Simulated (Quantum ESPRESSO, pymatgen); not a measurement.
# LiNbO3: is the PBE cell converged?

The experiment: a structure determination of LiNbO3 (doi:10.1107/S0108768193012820, 1994; from the Crystallography Open Database) gives coordinates of symmetry R3c and, in the standard setting, a = 5.1513 Å, c = 13.8654 Å, at 300 K. Of 4 other database entries left by a screen for date, conditions and known doubts (one for each paper, copies merged, outliers from papers on other subjects dropped), 4 agree within 0.3 % on the edges; their volumes differ by -0.6 to 0.0 %. The database also has entries of this formula in R-3c and R-3, which weren't examined. The runs start from another database entry of the same phase, not among these (a = 5.1516 Å, c = 13.8690 Å). The calculations give a static lattice, without the thermal and zero-point expansion that the measured cell holds, so a cell somewhat smaller than measured can be the better one. Before PBE is judged against this, how far do numerical settings move its result?

Method: plane-wave DFT, scalar-relativistic, without spin-orbit coupling; levels PBE, program as each step says, in Quantum ESPRESSO 7.5.

Report form: the programs' logs are mostly left out.

### Step 1. Set-up

The structure is trigonal, space group R3c (No. 161). Conventional cell: a = 5.152 Å, b = 5.152 Å, c = 13.869 Å, α = 90.00°, β = 90.00°, γ = 120.00°. Li has 6 O at 2.07 to 2.24 Å nearest. Nearest to Nb lie 6 O at 1.88 to 2.13 Å. Nearest to O lie 2 Nb at 1.88 to 2.13 Å and 2 Li at 2.07 to 2.24 Å. Farther neighbours and most contacts between anions are not listed.

### Step 2. PBE, the base run (Quantum ESPRESSO, GBRV 1.5 ultrasoft)

PBE is the base level; it sets the cell against which the other runs are read. The cutoff is 544 eV.

The input, pw.in:

```
&control
  calculation = 'vc-relax'
  pseudo_dir = './'
  outdir = './tmp'
  disk_io = 'none'
  tstress = .true.
  tprnfor = .true.
  forc_conv_thr = 3.89e-04
  etot_conv_thr = 1.0e-4
  nstep = 60
/
&system
  ibrav = 0
  nat = 10
  ntyp = 3
  ecutwfc = 40
  ecutrho = 240
  occupations = 'smearing'
  smearing = 'fd'
  degauss = 0.00367
/
&electrons
  conv_thr = 5.0e-08
  mixing_beta = 0.4
  electron_maxstep = 120
/
&ions
/
&cell
  press_conv_thr = 0.15
/
ATOMIC_SPECIES
  Li 6.940 li_pbe_v1.4.uspp.F.UPF
  Nb 92.906 nb_pbe_v1.uspp.F.UPF
  O 15.999 o_pbe_v1.2.uspp.F.UPF
CELL_PARAMETERS angstrom
  2.57580000 1.48713882 4.62300000
  -2.57580000 1.48713882 4.62300000
  0.00000000 -2.97427765 4.62300000
ATOMIC_POSITIONS crystal
  Li 0.28150000 0.28150000 0.28150000
  Li 0.78150000 0.78150000 0.78150000
  Nb 0.00005500 0.00005500 0.00005500
  Nb 0.50005500 0.50005500 0.50005500
  O 0.11231000 0.35836000 0.71959000
  O 0.71959000 0.11231000 0.35836000
  O 0.35836000 0.71959000 0.11231000
  O 0.21959000 0.85836000 0.61231000
  O 0.85836000 0.61231000 0.21959000
  O 0.61231000 0.21959000 0.85836000
K_POINTS automatic
  6 6 6 0 0 0
```

Launch:

```
> OMP_NUM_THREADS=1 mpirun -n 4 pw.x -nk 4 -in pw.in > pw.x.log
```

Wall time 4.4 min (4 MPI ranks of Arm Neoverse V1, shared host); peak memory 0.53 GiB; 17 min of CPU time.

Step by step:

```tsv
step	energy less that of the first step (eV)	largest force (eV/Å)	volume (Å³)
1	0.0000	0.2231	106.25
2	-0.0330	0.2167	108.92
3	-0.0382	0.1038	108.63
4	-0.0403	0.0227	108.76
5	-0.0407	0.0128	108.97
6	-0.0408	0.0078	109.06
7	-0.0408	0.0052	109.06
8	-0.0408	0.0032	109.06
9	-0.0408	0.0025	109.05
10	-0.0408	0.0019	109.04
11	-0.0418	0.0023	109.04
```

```tsv
conventional cell, symmetrised	before	after	change
a (Å)	5.152	5.191	+0.8 %
b (Å)	5.152	5.191	+0.8 %
c (Å)	13.869	14.017	+1.1 %
volume (Å³/atom)	10.63	10.90	+2.6 %
```

Final coordinates:

```
CELL_PARAMETERS angstrom
2.59557 1.49855 4.67229
-2.59557 1.49855 4.67229
0.00000 -2.99711 4.67229
ATOMIC_POSITIONS crystal
Li 0.28161 0.28161 0.28161
Li 0.78161 0.78161 0.78161
Nb 0.00036 0.00036 0.00036
Nb 0.50036 0.50036 0.50036
O 0.11059 0.35813 0.72114
O 0.72114 0.11059 0.35813
O 0.35813 0.72114 0.11059
O 0.22114 0.85813 0.61059
O 0.85813 0.61059 0.22114
O 0.61059 0.22114 0.85813
```

Quantum ESPRESSO ends a cell relaxation with one calculation on a basis chosen anew, whose energy isn't comparable with those of the walk. The program keeps the symmetry of the start, so no distortion to lower symmetry was tested.

Conventional cell: a = 5.1912 Å (+0.77 %), c = 14.0169 Å (+1.09 %); volume 10.904 Å³ an atom.

PBE: volume error +2.7 %.

### Step 3. PBE, k-mesh 3×3×3

This run takes the base input with another k-mesh, to see whether the cell has converged in Brillouin-zone sampling.

pw.in: that of step 2 with these lines changed.

```diff
@@ -51,2 +51,2 @@
 K_POINTS automatic
-  6 6 6 0 0 0
+  3 3 3 0 0 0
```

Elapsed: 81 s, on 4 MPI ranks; peak memory 0.47 GiB; 5.4 min of CPU time.

Conventional cell: a = 5.1908 Å (+0.77 %), c = 14.0198 Å (+1.11 %); volume 10.905 Å³ an atom.

PBE, k-mesh 3×3×3: volume error +2.7 %, against +2.7 % for PBE; the edges move by 0.02 % at most.

### Step 4. PBE, cutoff 735 eV

This run takes the base input with another plane-wave cutoff, for wavefunctions and density alike. Stress converges more slowly with the basis than energy does, so cells feel a low cutoff first.

pw.in: that of step 3 with these lines changed.

```diff
@@ -15,4 +15,4 @@
   ntyp = 3
-  ecutwfc = 40
-  ecutrho = 240
+  ecutwfc = 54
+  ecutrho = 324
   occupations = 'smearing'
@@ -51,2 +51,2 @@
 K_POINTS automatic
-  3 3 3 0 0 0
+  6 6 6 0 0 0
```

Run time: 6.9 min. Hardware: 4 MPI ranks; peak memory 0.84 GiB; 28 min of CPU time.

Conventional cell: a = 5.1866 Å (+0.68 %), c = 14.0077 Å (+1.03 %); volume 10.878 Å³ an atom.

PBE, cutoff 735 eV: volume error +2.4 %, against +2.7 % for PBE; the edges move by 0.09 % at most.

### Step 5. PBE, cutoff 408 eV

pw.in: that of step 4 with these lines changed.

```diff
@@ -15,4 +15,4 @@
   ntyp = 3
-  ecutwfc = 54
-  ecutrho = 324
+  ecutwfc = 30
+  ecutrho = 180
   occupations = 'smearing'
```

It took 4 min on 4 MPI ranks; peak memory 0.4 GiB; 16 min of CPU time.

Conventional cell: a = 5.0800 Å (-1.39 %), c = 13.7455 Å (-0.86 %); volume 10.240 Å³ an atom.

The last calculation, on a fresh basis, leaves -2.00 GPa. So large a residue means that the walk and the final basis disagree, and the cell can't be trusted at this setting.

PBE, cutoff 408 eV: volume error -3.6 %, against +2.7 % for PBE; the edges move by 2.14 % at most.

It is left out of the comparison.

### Step 6. PBE, k-mesh 8×8×8

pw.in: that of step 5 with these lines changed.

```diff
@@ -15,4 +15,4 @@
   ntyp = 3
-  ecutwfc = 30
-  ecutrho = 180
+  ecutwfc = 40
+  ecutrho = 240
   occupations = 'smearing'
@@ -51,2 +51,2 @@
 K_POINTS automatic
-  6 6 6 0 0 0
+  8 8 8 0 0 0
```

It took 8.9 min on 4 MPI ranks; peak memory 0.6 GiB; 36 min of CPU time.

Conventional cell: a = 5.1911 Å (+0.77 %), c = 14.0169 Å (+1.09 %); volume 10.904 Å³ an atom.

PBE, k-mesh 8×8×8: volume error +2.7 %, against +2.7 % for PBE; the edges move by 0.00 % at most.

### Step 7. PBE (QE, PseudoDojo)

Quantum ESPRESSO runs PBE again with another set of potentials, PseudoDojo 0.4.1 norm-conserving, and a cutoff of 1143 eV that wasn't tested.

pw.in: that of step 6 with these lines changed.

```diff
@@ -15,4 +15,4 @@
   ntyp = 3
-  ecutwfc = 40
-  ecutrho = 240
+  ecutwfc = 84
+  ecutrho = 336
   occupations = 'smearing'
@@ -32,5 +32,5 @@
 ATOMIC_SPECIES
-  Li 6.940 li_pbe_v1.4.uspp.F.UPF
-  Nb 92.906 nb_pbe_v1.uspp.F.UPF
-  O 15.999 o_pbe_v1.2.uspp.F.UPF
+  Li 6.940 Li.upf
+  Nb 92.906 Nb.upf
+  O 15.999 O.upf
 CELL_PARAMETERS angstrom
@@ -51,2 +51,2 @@
 K_POINTS automatic
-  8 8 8 0 0 0
+  6 6 6 0 0 0
```

Wall time 8.3 min (4 MPI ranks); peak memory 0.77 GiB; 33 min of CPU time.

Conventional cell: a = 5.1852 Å (+0.66 %), c = 14.0020 Å (+0.99 %); volume 10.868 Å³ an atom.

PBE (QE, PseudoDojo): volume error +2.3 %, against +2.7 % for PBE; the edges move by 0.11 % at most.

### Step 8. Side by side

```tsv
run	Δa (%)	Δc (%)	c/a	ΔV (%)	largest atom shift from the start (Å)	wall time
PBE	+0.77	+1.09	2.7001	+2.7	0.009	4.4 min
PBE, k-mesh 3×3×3	+0.77	+1.11	2.7009	+2.7	0.009	81 s
PBE, cutoff 735 eV	+0.68	+1.03	2.7008	+2.4	0.009	6.9 min
PBE, k-mesh 8×8×8	+0.77	+1.09	2.7002	+2.7	0.009	8.9 min
PBE (QE, PseudoDojo)	+0.66	+0.99	2.7004	+2.3	0.009	8.3 min
```

The measured c/a is 2.6916. Shifts are changes of fractional coordinates times the final cell. Quantum ESPRESSO times are on 4 MPI ranks of Arm Neoverse V1, shared host.

### Step 9. Results

| Quantity | Value |
| --- | --- |
| measured volume | 10.621 Å³ an atom |
| PBE, base settings | 10.904 Å³ an atom (+2.7 %) |
| range over the runs of the table | +2.3 to +2.7 % |

What this shows: Among the runs of the table, settings and potentials move the PBE volume by 0.3 points at most (PBE (QE, PseudoDojo)) and single edges by 0.11 %, against a volume error of +2.7 % in the base run. A denser mesh and a higher cutoff move no edge by more than 0.09 %. With other potentials the volume differs by -0.3 points (PBE (QE, PseudoDojo)); their own cutoffs and meshes weren't tested, so this compares set-ups and not programs. Thermal and zero-point motion add to the measured volume, from a few tenths of a percent in stiff or open networks to a few percent in soft salts, soft metals and crystals of the lightest elements. A static lattice lacks it, so the fair target lies below the measured volume, by an amount that wasn't calculated. The other entries differ from the reference by up to 0.6 % in volume. Entries of lower symmetry may be the phase that is stable on cooling, which a static calculation would prefer. The series held 10 more runs that this account leaves out, of which 2 used unsound settings on purpose. Their results may lie outside the ranges given here.

[Logs are printed without paths, hosts, clocks, repeated set-up lines and the standing remarks that a program may print on its own settings, such as how far it seeks lower states.]

[Hosts, paths, dates, database ids (printed as entryN), source tags and the programs' standing remarks are cut or masked in the printed files.]

[Quantum ESPRESSO's closing line is left out.]
